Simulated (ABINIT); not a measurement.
# Pairing of Oppositely Charged Defects in Zinc-Blende ZnSe at 790 K

A donor and an acceptor in ZnSe, or an aliovalent impurity and a vacancy, attract each other when their effective charges are opposite. If the charges are also equal in size, a close pair is neutral from a distance and scatters carriers less than two separate charges do. If they are unequal, as for a doubly charged zinc vacancy beside a singly charged donor, the pair keeps a net charge. In either case a mobile defect held in a pair no longer migrates freely. The calculation below treats unit charges only. Anyone who dopes or anneals the crystal therefore needs to know what share of the defects is paired, and whether counting the nearest sites is enough. The first attempt below contains an error in the paired share, which a check exposes and which is then corrected.

## The model

One defect is fixed on Zn sites, and its partner, of opposite unit charge, moves over Se sites. No particular chemical species are meant. At separation r their binding is taken as the Coulomb energy in a continuous dielectric:

E(r) = e²/(4πε₀εr)

In a dilute crystal, a Se site far from any fixed defect holds a mobile one with probability [B]/N₀. At a distance rᵢ from a fixed partner, the Boltzmann factor exp(Eᵢ/k_B T) raises that probability. Summing over shells of zᵢ sites, with at most one partner for each defect, gives the law of mass action for A + B ⇌ AB:

[AB]/([A][B]) = K

K = (1/N₀) Σ zᵢ exp(Eᵢ/k_B T)

| quantity | symbol | value | unit | origin |
| --- | --- | --- | --- | --- |
| static dielectric constant (geometric mean) | ε | 10.10 | – | computed [1] |
| distance to the nearest Se sites | d_1 | 2.41 | Å | from the cell |
| number of these sites | z_1 | 4 | – | from the cell |
| density of Se sites | N_0 | 2.32×10²² | cm⁻³ | from the cell |
| concentration of each partner | c | 1.00×10¹⁸ | cm⁻³ | chosen condition |
| temperature | T | 790 | K | chosen condition |

[1] Computed: ABINIT 10.8.3, DFT LDA, scalar-relativistic, plane waves, PseudoDojo norm-conserving pseudopotentials.

Constants: e^2/4πε_0 = 14.4 eV Å; k_B = 8.6173×10⁻⁵ eV/K.

The starting structure for the computation came from the Crystallography Open Database.

## Binding and association constant

The distance d₁ belongs to a cell relaxed with the LDA, a step not shown here, and not to a crystal measured at 790 K. With this distance, the binding in the nearest shell is

E₁ = (e²/4πε₀)/(εd₁) = 14.4 eV Å / (10.10 × 2.41 Å) = 0.5916 eV

and the thermal energy is

k_B T = 8.6173×10⁻⁵ eV/K × 790 K = 0.06808 eV

With the nearest shell alone, the association constant becomes

K₁ = (z₁/N₀) exp(E₁/k_B T) = 4/(2.32×10²² cm⁻³) × exp(0.5916/0.06808) = 1.02×10⁻¹⁸ cm³

Its product with the concentration has no unit:

K₁c = 1.02×10⁻¹⁸ cm³ × 1.00×10¹⁸ cm⁻³ = 1.02

## The paired share, first attempt

Each partner is present at concentration c. Setting [A] = [B] = c gives [AB] = K₁c², and division by c gives the share:

p₁ = K₁c = 1.02

This says that more defects are paired than exist. Rounding is not to blame, although the excess is small: on cooling, K₁ grows without limit, and this share would grow with it.

The fault lies in the concentrations. Mass action relates the pairs to the partners that are still free, whereas c counts all of them. Every pair formed removes one free defect of each kind, so [A] = [B] = (1 − p)c and [AB] = pc. Hence

p/(1 − p)² = Kc

The first attempt is the limit of this equation for Kc much smaller than one, where depletion is negligible. Here Kc is close to one. The root between zero and one is

p = 1 − 2/(1 + √(1 + 4Kc))

With the numbers, the square root is √(1 + 4 × 1.02) = 2.254, and

p₁ = 1 − 2/(1 + 2.254) = 0.385

Put back into the equation, 0.385/(1 − 0.385)² returns 1.02.

## Temperature of half pairing

At p = 1/2 the equation requires Kc = 2. Solving the nearest-shell expression for temperature gives

T½ = E₁/(k_B ln(2N₀/(z₁c)))

The argument of the logarithm is 2 × 2.32×10²²/(4 × 1.00×10¹⁸) = 11600, so

T½ = 0.5916 eV/(8.6173×10⁻⁵ eV/K × ln 11600) = 734 K

The chosen temperature lies above this, in keeping with a share below one half.

## How far out a pair extends

The number of sites in a thin shell grows as r², while the Boltzmann factor falls with distance. The weight r² exp(E(r)/k_B T) has its minimum where E(r) = 2k_B T. This is the Bjerrum distance, the usual border between paired and free:

r_B = (e²/4πε₀)/(2εk_B T) = 14.4 eV Å/(2 × 10.10 × 0.06808 eV) = 10.5 Å

First shells (from the lattice of the cell):

| r (Å) | sites | E (eV) | z exp(E/kT) |
| --- | --- | --- | --- |
| 2.41 | 4 | 0.592 | 23800 |
| 4.62 | 12 | 0.309 | 1120 |
| 6.07 | 12 | 0.235 | 378 |
| 7.23 | 16 | 0.197 | 290 |
| 8.23 | 24 | 0.173 | 306 |
| 9.13 | 12 | 0.156 | 119 |

One more shell lies inside this border: 24 sites at √17 d₁, a little under 10 Å. The fuller sum adds zᵢ exp(Eᵢ/k_B T) for all seven shells, divides by N₀, and puts the resulting K into the same equation for p.

| step | symbol | value | unit |
| --- | --- | --- | --- |
| binding in the nearest shell | E_1 | 0.5916 | eV |
| thermal energy | k_BT | 0.06808 | eV |
| association constant, nearest shell | K_1 | 1.02×10⁻¹⁸ | cm³ |
| product Kc | K_1c | 1.02 | – |
| paired share | p_1 | 0.385 | – |
| Bjerrum distance | r_B | 10.5 | Å |
| temperature of half pairing, nearest shell | T_1/2 | 734 | K |

| quantity | by hand | reference | unit | hand value less reference |
| --- | --- | --- | --- | --- |
| association constant | 1.02×10⁻¹⁸ | 1.13×10⁻¹⁸ (a) | cm³ | −1.1×10⁻¹⁹ (−9.7 %) |
| paired share | 0.385 | 0.402 (a) | – | −0.017 (−4.2 %) |

(a) Sum over all lattice sites inside the Bjerrum distance.

## What the comparison settles

At this temperature and concentration, 0.385 of the defects are paired if only nearest neighbours count, and 0.402 if all shells inside the Bjerrum distance count. The last digit of the second share is not firm: the association constant as rounded in the table gives a value one higher in that digit. Within this model, counting the nearest sites is therefore enough for an estimate of the share to within about 5 %. This holds for partners of unit charge. For a doubly charged vacancy and a singly charged partner, E(r) doubles and the pair can attract a second partner, so neither share applies. The nearest-shell value must be the lower one, because it omits only positive terms. About half of the missing weight belongs to the second shell and the rest to the five beyond it.

The share misses by less than the association constant does because pairing depletes the free partners. Differentiating the equation for p gives

dp/p = ((1 − p)/(1 + p)) dK/K

and the factor in front is (1 − 0.385)/(1 + 0.385), or about 0.44.

Both values use the same Coulomb law and the same ε, so their agreement tests only the neglect of outer shells. The binding itself is much less certain. At one bond length a macroscopic dielectric constant is only a guide, and strain, chemical bonding and incomplete screening can shift the true binding by tenths of an eV. A shift of only 0.1 eV changes K₁ by a factor of about four and carries the share to roughly 0.2 or 0.6, depending on its sign. The computed ε adds a smaller doubt: the LDA commonly overestimates electronic screening in semiconductors, and an ε too large by a tenth would make E₁ too small by about 0.06 eV. The bond length probably errs the other way. The LDA commonly makes bonds too short, and the relaxed cell leaves out the expansion on heating to 790 K. Since E₁ varies as 1/d₁, a distance that is slightly too short makes the binding too large by nearly the same fraction.

Screening by the other free charges acts in the opposite direction to the outer shells. A potential φ changes the density n of mobile unit charges in proportion to eφ/k_B T, which turns Poisson's equation into ∇²φ = φ/λ², with 1/λ² = e²n/(ε₀εk_B T). For n near 10¹⁸ cm⁻³, λ is roughly 60 Å. The Coulomb term 1/r becomes exp(−r/λ)/r, or about 1/r − 1/λ at short range, so every shell loses nearly the same 0.02 eV. This lowers K by roughly 30 %, more than the outer shells add.

All these shares also presuppose that the mobile partner can still move at 790 K. If it cannot, the crystal keeps the distribution of the higher temperature at which motion stopped, with fewer pairs than calculated here.

Wall times in the study that this comes from, which may hold more runs than are used here (ABINIT, LDA, ZnSe, 2 atoms), on shared hosts:

| run | k-mesh | cutoff | hardware | wall time |
| --- | --- | --- | --- | --- |
| relax cell and atoms | 8×8×8 | 48 Ha | 16 MPI ranks of Arm Neoverse N1 | 1.9 min |
| single point | 6×6×6 | 39 Ha | 16 MPI ranks of Arm Neoverse N1 | 23 s |
| zone-centre linear response | 6×6×6 | 39 Ha | 16 MPI ranks of Arm Neoverse N1 | 26 min |
| zone-centre analysis | 6×6×6 | 39 Ha | 1 thread of Arm Neoverse N1 | 1.1 s |

Each time is that of one step. Some steps read the files of earlier runs, which need not all be listed here.
